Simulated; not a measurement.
# Charge state 0 of K_B in BP (F-43m), part 2 of 2

One charge state (0) of a substitutional impurity in BP (F-43m), run in a cell of 54 host atoms with 1 B taken out and 1 K put in.

Plane-wave PAW DFT, r2SCAN; relaxation and single points of a defect supercell.

So far: The starting structure; Relaxation, r2SCAN.

## (3) Single point

Level of this step: plane-wave PAW DFT, r2SCAN; single point of a neutral defect supercell on the structure relaxed with r2SCAN; PAW set soft_1.

This run also reports how far each state near the gap is spread.

q0.point/input.yaml reads:

```yaml
crystal:
  checkpoint: "../q0.relax.run"
  host: checkpoint
basis:
  ecutwfc: 500
  xc_grid: 2
hamiltonian:
  xc: r2scan
  pseudopotentials: { kind: paw, paw: { folder: soft_1 } }
kpoints:
  mp_grid: { grid: [2, 2, 2], shift: [0.5, 0.5, 0.5] }
scf:
  occupations: { method: fixed }
  max_iter: 80
output:
  forces: true
  eigenvalues: true
  charged_corrections:
    epsilon: 9.31
    static_epsilon: 9.42
    defect_position: [0.666667, 0.333333, 0.666667]
  eigenstates: { localisation: true }
  populations: true
  band_densities: [{ bands: [v1, v1] }, { bands: [c1, c1] }]
  write_density: true
  write_potential: true
  volumetric_format: npy
  elf: true
checkpoint:
  read: "../q0.relax.run"
  write: "../q0.point.run"
  compress: false
  write_wavefunctions: false
  write_every: 100000
```

Run with:

```
> dft run input.yaml --threads 4 --pin off --max-ram 7536MiB --backend cpu --events-out ev --progress --plain --runs-dir out
```

Numbers of over 12 decimals in the logs are rounded to 6 here.

The log of the run:

```text
[...]
crystal.checkpoint: the structure is that of <dir>, a `relax` run, at its step 12: its result, under r2scan at a charge of 0 e; 54 atoms read, 0 with a starting moment; crystal.structure_sha256 for this input is
[...]
Crystal: 54 atoms, lattice volume = 630.129 Å³
Basis set: ecut = 500 eV, 16049 PW (Γ), exchange–correlation on 144×144×144 points (8 copies of the dense FFT grid, shifted against one another)
Bands: 165, of which v1, the nominal top of the filled ones, is band 111 counted from 1 (110 counted from 0)
Symmetry: 1 space group operations
[...]
k-points: 4 of 8 (time reversal used)
[...]
SCF iter   1: F=—  HF=-26127.373371 eV  |F-HF|=—  |Δ(HF+E_count)|=         —  Δρ=1.60e-6  dr2=1.25e-8  dr2_τ=2.15e-10  ethr=1.78e-11  ⟨swp⟩=3.0  Hψ=1548  notcnv=0
[...]
SCF iter   2: F=-26127.373371 eV  HF=-26127.373371 eV  |F-HF|=2.97e-9  |Δ(HF+E_count)|=   4.73e-9  Δρ=1.02e-6  dr2=5.01e-9  dr2_τ=8.44e-11  ethr=5.62e-12  ⟨swp⟩=8.0  Hψ=3069  notcnv=0
SCF 1 converged in 2 iterations: F = -26127.373371 eV  dr2 = 5.01e-9
[...]
SCF converged after 2 iterations
Free energy (F): -26127.373371 eV
[...]
Internal energy: -26127.373371 eV  (E = F + TS)
E sigma→0 (E₀):  -26127.373371 eV
Fermi energy:    10.045126 eV
[...]
--- Forces (eV/Å), atoms counted from 1 ---
  atom   1  B      0.00032562     0.00063812    -0.00123076
  atom   2  P      0.00415354     0.00943918    -0.00744823
  [... 2 atoms left out ...]
  atom   5  B      0.00044173     0.00106112     0.00152520
  [... 16 atoms left out ...]
  atom  22  P     -0.00080992     0.00489612     0.00281271
  [... 1 atom left out ...]
  atom  24  P      0.00726258     0.00841523    -0.00782561
  atom  25  B      0.00356199     0.00271625    -0.00088084
  [... 2 atoms left out ...]
  atom  28  P     -0.00370710     0.00512179     0.00164640
  [... 8 atoms left out ...]
  atom  37  B     -0.00025149    -0.00025259     0.00212650
  [... 2 atoms left out ...]
  atom  40  P     -0.00046666    -0.00401142     0.00425847
  atom  41  B     -0.00334878     0.00007116    -0.00155459
  [... 1 atom left out ...]
  atom  43  B     -0.00039848    -0.00053781     0.00124704
  [... 3 atoms left out ...]
  atom  47  K     -0.00365889    -0.00434626     0.00435391
  [... 7 atoms left out ...]
  max |Σ_I F_I| component: 4.13e-3 eV/Å
--- Band table (eV) ---
[...]
[... further k-points left out ...]
--- Löwdin populations: 54 sites ---
  site symbol       q [e]
     0      B      3.6371
     1      P      4.2367
  [... 2 atoms left out ...]
     4      B      3.6506
  [... 16 atoms left out ...]
    21      P      4.5550
  [... 1 atom left out ...]
    23      P      4.7979
    24      B      3.6525
  [... 2 atoms left out ...]
    27      P      4.5175
  [... 8 atoms left out ...]
    36      B      3.6414
  [... 2 atoms left out ...]
    39      P      4.5397
    40      B      3.6603
  [... 1 atom left out ...]
    42      B      3.6555
  [... 3 atoms left out ...]
    46      K      8.1497
  [... 7 atoms left out ...]
  spilling = 0.009385 (of n_electrons = 222.000000)
--- Band densities, each state counted as filled ---
  window                                       electrons  max residual (eV)  cut levels
  bands: [v1, v1]                               2.000000             3.3e-9           0
  bands: [c1, c1]                               2.000000             1.4e-5           0
```

The job ended after 27 s (4 threads of Arm Neoverse V1, shared host; peak memory 2.6 GiB).

From eigenstates.tsv, first k-point; energies on the run's zero. The participation number counts the atoms that a state is spread over, of 54; bands count from 0.

```
spin  band  energy (eV)  occupation  participation  largest share on  share
both   105        8.248        2.00           43.1               P24   0.07
both   106        8.301        2.00           42.1               B11   0.04
both   107        8.710        2.00           44.2               P24   0.04
both   108        8.864        2.00           46.9               P40   0.03
both   109        9.714        2.00           13.4               P22   0.22
both   110        9.962        2.00           15.8               P24   0.18
both   111       10.242        0.00           18.0               P28   0.17
both   112       11.304        0.00           50.5               P50   0.03
both   113       11.313        0.00           49.6               B23   0.03
both   114       11.412        0.00           47.9               P14   0.04
both   115       11.616        0.00           43.7               P48   0.04
```

Under r2SCAN at the first k-point of a 2×2×2 shifted mesh, the highest filled state is spread over 16 of 54 atoms, and the lowest empty one, 0.28 eV above it, is spread over 18 of 54 atoms.

Löwdin populations of the atoms near the centre, and their excess over far atoms of the same element, which can also hold differences between inequivalent host sites (the log counts sites from 0):

```
atom  distance from the centre (Å)  electrons  excess
 K47                          0.73      8.150       -
 P24                          1.98      4.798   0.526
 P28                          2.53      4.518   0.246
 P40                          2.67      4.540   0.268
 P22                          2.74      4.555   0.283
 B43                          3.18      3.655   0.017
 B25                          3.18      3.652   0.014
 B37                          3.20      3.641   0.003
```

Smooth density of the highest filled band in the ac plane at fractional y = 0.333, through the centre, with atoms of B and K within 0.45 Å of it.

Values in Å⁻³, 13 rows by 16 columns, each cell a mean:
```
0.001 0.002 0.001 0.001 0.003 0.009 0.014 0.007 0.005 0.004 0.008 0.009 0.004 0.002 0.001 0.000
0.000 0.000 0.001 0.002 0.003 0.002 0.003 0.003 0.019 0.034 0.015 0.003 0.002 0.002 0.003 0.002
0.001 0.000 0.000 0.003 0.004 0.003 0.001 0.003 0.022 0.059 0.046 0.012 0.002 0.002 0.005 0.004
0.010 0.009 0.002 0.008 0.013 0.007 0.004 0.002 0.004 0.015 0.022 0.010 0.002 0.002 0.005 0.009
0.024 0.044 0.017 0.011 0.037 0.023 0.007 0.006 0.005 0.003 0.005 0.004 0.003 0.005 0.007 0.006
0.005 0.017 0.021 0.008 0.017 0.016 0.004 0.006 0.012 0.010 0.008 0.013 0.008 0.009 0.016 0.008
0.002 0.003 0.003 0.002 0.003 0.003 0.001 0.002 0.004 0.010 0.005 0.008 0.011 0.002 0.008 0.005
0.001 0.002 0.001 0.001 0.001 0.001 0.001 0.001 0.002 0.004 0.006 0.002 0.003 0.002 0.002 0.003
0.007 0.011 0.005 0.002 0.002 0.002 0.003 0.002 0.003 0.007 0.007 0.003 0.002 0.002 0.002 0.003
0.006 0.018 0.014 0.006 0.002 0.002 0.002 0.002 0.004 0.008 0.010 0.006 0.003 0.003 0.003 0.002
0.001 0.002 0.003 0.006 0.010 0.003 0.001 0.001 0.007 0.012 0.005 0.002 0.001 0.001 0.002 0.002
0.001 0.000 0.001 0.009 0.026 0.013 0.001 0.001 0.004 0.018 0.016 0.003 0.000 0.000 0.001 0.002
0.001 0.001 0.000 0.003 0.016 0.015 0.005 0.005 0.005 0.006 0.013 0.004 0.001 0.000 0.000 0.001
```
Columns run along a (9.6 Å), rows up along c (9.6 Å). Atoms in or near the plane, at fractional coordinates: B at (0.00, 0.00), B at (0.01, 0.33), B at (0.00, 0.67), B at (0.34, 0.00), B at (0.33, 0.33), B at (0.33, 0.67), B at (0.66, 0.00), B at (0.66, 0.33), K at (0.70, 0.58).

Smooth density of the lowest empty band in the ac plane at fractional y = 0.333, through the centre, with atoms of B and K within 0.45 Å of it.

Ten steps, logarithmic in the rise over the least value, from '_' (0.01 × 1e-2 Å⁻³) to '@' (3.60 × 1e-2 Å⁻³), each cell a mean:
```
::....__....::----====----::::::----------::......::::
......::------::::------======--::::::::....::------::
..__..::--==++==--::::--==++++++++==--::..::==++++==::
______..::==++++++--::::--++******++==::::::==++**++--
....____..::==++++==--::::==++****++==--::::--++++++--
====--....======++++++--::----==++====--::::::==++++--
**##**==::++####**##**++==--------==----::----==++**++
##@@@@##++++%%@@@@####**++==----========--==++++******
**@@@@@@##**%%@@@@%%**##****++==++**++****==**####****
==**%%@@%%####%%@@%%++++**####**++####%%##++**%%%%##**
--::++**####**####**==--++##%%##**++**%%%%++**%%@@%%**
--====--==******++----==++++##%%##++--==**==++##%%%%##
--==++==::--++**++::::==++==++####**++::::..--**##%%##
++--====--::==++++==::--====--++####**--..__..==**####
**==::::::..--++++++==::::::::==####**--..____..--++**
++++==::....--========--::..::==****==::__..::::::::==
====++++++========--====----==++**++====----==========
==--++******++++==--::----==++****++----====++++++++++
--::--++****++==--::....::--==++++++--..--==++++++++==
--....::====--::::..______..::------::....--====------
::..____....::----::..____..::----::........::--::..::
::..____....--++++++--::..::--==++++--::..........::::
::..____..::--++****++--::::--==****++==--::____..::--
::..______::--==++++++==::::::--++++++++==::..____::::
```
Columns run along a (9.6 Å), rows up along c (9.6 Å). Atoms in or near the plane, at fractional coordinates: B at (0.00, 0.00), B at (0.01, 0.33), B at (0.00, 0.67), B at (0.34, 0.00), B at (0.33, 0.33), B at (0.33, 0.67), B at (0.66, 0.00), B at (0.66, 0.33), K at (0.70, 0.58).

ELF in the ac plane at fractional y = 0.333, through the centre, with atoms of B and K within 0.45 Å of it. It is the smooth field of the valence electrons, not physical close to the nuclei.

Ten even steps from '_' (0.03) to '@' (0.92), each cell a mean:
```
..--%%@@%%##%%@@++..::%%@@##**%%%%++__--%%@@%%##@@@@++
**++%%@@@@**##@@@@**==%%@@%%++**@@%%**==%%@@%%**##@@@@
**==++##%%**==##%%##==++##%%##++%%%%##++++##%%**==##%%
++::..--++########++::::==##%%@@@@%%##==::--++########
**::____::**@@@@%%**::__..==%%@@@@@@%%==..__::**@@@@%%
##==..__..==##%%%%##==..__..--++****++--____..==##%%%%
--++==::::==++==--==++--..______..::..______..--++++--
__--##**++**##++____--**++::__..++####++::__..==**++__
..--%%@@%%##@@@@++..==%%%%**....##@@@@@@##::..++%%%%**
**++##@@%%**##@@%%++++%%@@%%++..++@@%%##@@##..--##%%%%
##++==**##**++####++==**####**--::**%%##%%%%--::**####
++==::::==**######==::--==++****--::**%%@@%%==..++##**
**==::__..++@@@@%%++..__::==**%%##--..--****::..++%%%%
##++::____--##@@@@##--____::++%%%%##==..______..==##%%
==++--....--++++======--....--++++======--....--++++==
__::++++==++##++..__--**++====**==____==##**++**##**..
__::##%%####%%%%++..--%%@@##**%%%%==__--%%@@####%%@@++
++==%%@@@@**##@@@@**==%%@@@@**##@@@@**==##@@%%**##@@%%
**++**%%%%**==##%%##==++%%%%**==##%%##++++##%%**++##%%
++::::==******####++--::--******####**--::--++####%%##
++::____::**%%@@%%**::____::**@@@@%%++::____::**%%@@%%
##--______--##@@@@##==..__..==##@@@@##--______--##%%%%
--==--::..--++++====++--::::--++++==++==--::::--++==--
__--##**++**##++____--##**++**##++____--##**++**##++__
```
Columns run along a (9.6 Å), rows up along c (9.6 Å). Atoms in or near the plane, at fractional coordinates: B at (0.00, 0.00), B at (0.01, 0.33), B at (0.00, 0.67), B at (0.34, 0.00), B at (0.33, 0.33), B at (0.33, 0.67), B at (0.66, 0.00), B at (0.66, 0.33), K at (0.70, 0.58).

From the caveats of place-levels on the r2SCAN run of this state at a 2×2×2 shifted mesh, each cut to its opening words:

- charge 0: the far atoms show a dipole or second moment of the defect's charge, for which the correction takes or leaves out 0.419 eV: further moments aren't read, and [...]

## (4) Summary of results

* charge: 0
* total moment: none, the run has no spin polarisation
* energy gained in the first finished relaxation of this state as set up: 13.02 eV, from the randomly displaced start
* largest displacement from the ideal sites: 0.78 Å
* neighbours of K47: P 2.52, P 2.52, P 2.54, B 2.67, P 2.70, B 2.71 Å
* move of K47 off its site: 0.72 Å
* highest filled state at the first k-point: spread over 16 of 54 atoms
* lowest empty state at the first k-point: 0.28 eV above it, spread over 18 of 54 atoms

In words: At charge 0 the cell relaxes by 13.02 eV from its start (a figure that depends in part on that start) in its first finished relaxation; after the last one (r2SCAN) atoms stand up to 0.78 Å from the ideal sites; at the first k-point the highest filled state is spread over 16 of 54 atoms and the lowest empty one lies 0.28 eV above it. place-levels (r2SCAN) holds charge 0 at 0 μB (lowest) and 2 μB (0.07 eV over the lowest), and puts (+1/0) at 0.48 eV and (0/−1) at 1.07 eV above the valence top, with a gap of 1.41 eV. The energy fell by 13.018 eV from the randomly displaced start; against the sites as typed, P22 ends farthest off, by 0.78 Å, once the mean shift is taken out. K47 ends 0.73 Å from where it was put, so the defect's name tells the start alone. Limits: r2SCAN makes the gap too small and tends to spread out bound carriers.

[Logs are printed without paths, hosts, clocks, repeated set-up lines and the standing remarks that a program may print on its own settings, such as how far it seeks lower states.]

[Hosts, paths, dates, database ids (printed as entryN), source tags and the programs' standing remarks are cut or masked in the printed files.]

[A defect's name tells the site on which it was built; relaxed atoms can leave that site.]

[For some hosts the program warned that the k-mesh of the response run may be too coarse for force constants and the static dielectric constant; such warnings are not shown here.]
